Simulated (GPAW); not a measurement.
The Ge K edge of atom 1 in Ca3GeO (Pm-3m), with 12 Ca at 3.34 Å (cuboctahedral, site symmetry m-3m), was computed in 2 ways: excited-electron core hole (neutral cell) and no core hole. Program and functional: GPAW, LDA, Gaussian full width 1.96 eV up to 4 eV, rising linearly to 3.5 eV at 25 eV; cells of 5 and 10 atoms (the run without a hole in the smaller).

Each run is counted from its own lowest empty level or Fermi level and scaled to a mean of 1 over its first 20 eV.

```
E (eV)  run 1  run 2
  -2.0   0.00   0.00
  -1.5   0.01   0.01
  -1.0   0.04   0.02
  -0.5   0.10   0.04
   0.0   0.22   0.08
   0.5   0.37   0.15
   1.0   0.51   0.26
   1.5   0.64   0.36
   2.0   0.81   0.44
   2.5   1.16   0.47
   3.0   1.70   0.52
   3.5   2.26   0.70
   4.0   2.51   1.05
   4.5   2.27   1.54
   5.0   1.81   1.96
   5.5   1.51   2.12
   6.0   1.51   2.05
   6.5   1.64   1.96
   7.0   1.64   2.03
   7.5   1.36   2.21
   8.0   0.95   2.29
   8.5   0.61   2.10
   9.0   0.43   1.67
   9.5   0.39   1.21
  10.0   0.38   0.86
  10.5   0.38   0.67
  11.0   0.36   0.57
  11.5   0.35   0.51
  12.0   0.35   0.47
  12.5   0.38   0.44
  13.0   0.42   0.43
  13.5   0.48   0.45
  14.0   0.55   0.48
  14.5   0.61   0.52
  15.0   0.67   0.56
  15.5   0.74   0.60
  16.0   0.82   0.65
  16.5   0.92   0.71
  17.0   1.04   0.79
  17.5   1.14   0.88
  18.0   1.24   0.96
  18.5   1.33   1.06
  19.0   1.40   1.16
  19.5   1.44   1.29
  20.0   1.44   1.44
  20.5   1.38   1.58
  21.0   1.26   1.67
  21.5   1.13   1.69
  22.0   0.99   1.62
  22.5   0.89   1.49
  23.0   0.82   1.33
  23.5   0.77   1.20
  24.0   0.74   1.11
  24.5   0.71   1.04
  25.0   0.67   0.99
  25.5   0.62   0.94
  26.0   0.57   0.87
  26.5   0.53   0.80
```

**Question.** Which run is which?

Run 1: excited-electron core hole (neutral cell) (area from −2 to 6 eV 8.3, main maxima 4.0 eV (2.51), 6.8 eV (1.67) and 19.8 eV (1.45)). Run 2: no core hole (area from −2 to 6 eV 5.4, main maxima 5.6 eV (2.12), 8.0 eV (2.29) and 21.4 eV (1.69)). With each curve scaled to its own mean, the area from −2 to 6 eV with the hole is 8.3 against 5.4, and the centre of weight from −1 to 20 eV moves by -0.4 eV: the hole pulls the absorber's empty states down.

Measured cost of the runs behind these results (GPAW, LDA, Ca3GeO, cutoff 500 eV), all on 4 MPI ranks of Arm Neoverse V1, shared host:

| run | atoms | k-mesh | spectrum's k-mesh | empty bands | core hole | wall time |
| --- | --- | --- | --- | --- | --- | --- |
| SCF | 5 | 5×5×5 | – | – | – | 8.9 s |
| core-level spectrum | 5 | 7×7×7 | 6×6×6 | 66 | – | 30 s |
| core-level spectrum | 10 | 5×5×5 | 6×6×6 | 128 | XCH | 3.5 min |

[Banner, clock and machine lines of the logs are left out without a mark of their own.]

[Logs are printed without paths, hosts, clocks, repeated set-up lines and the standing remarks that a program may print on its own settings, such as how far it seeks lower states.]

[Hosts, paths, dates, database ids (printed as entryN), source tags and the programs' standing remarks are cut or masked in the printed files.]

[Lists of maxima count a maximum above −3 eV only where it reaches 4 % of the highest in the window and stands out from its surroundings by 2 % of it (1.5 % where it reaches 55 %); shoulders and weaker maxima are passed over, and of the rest the first, up to two pre-edge ones and the few strongest are named.]
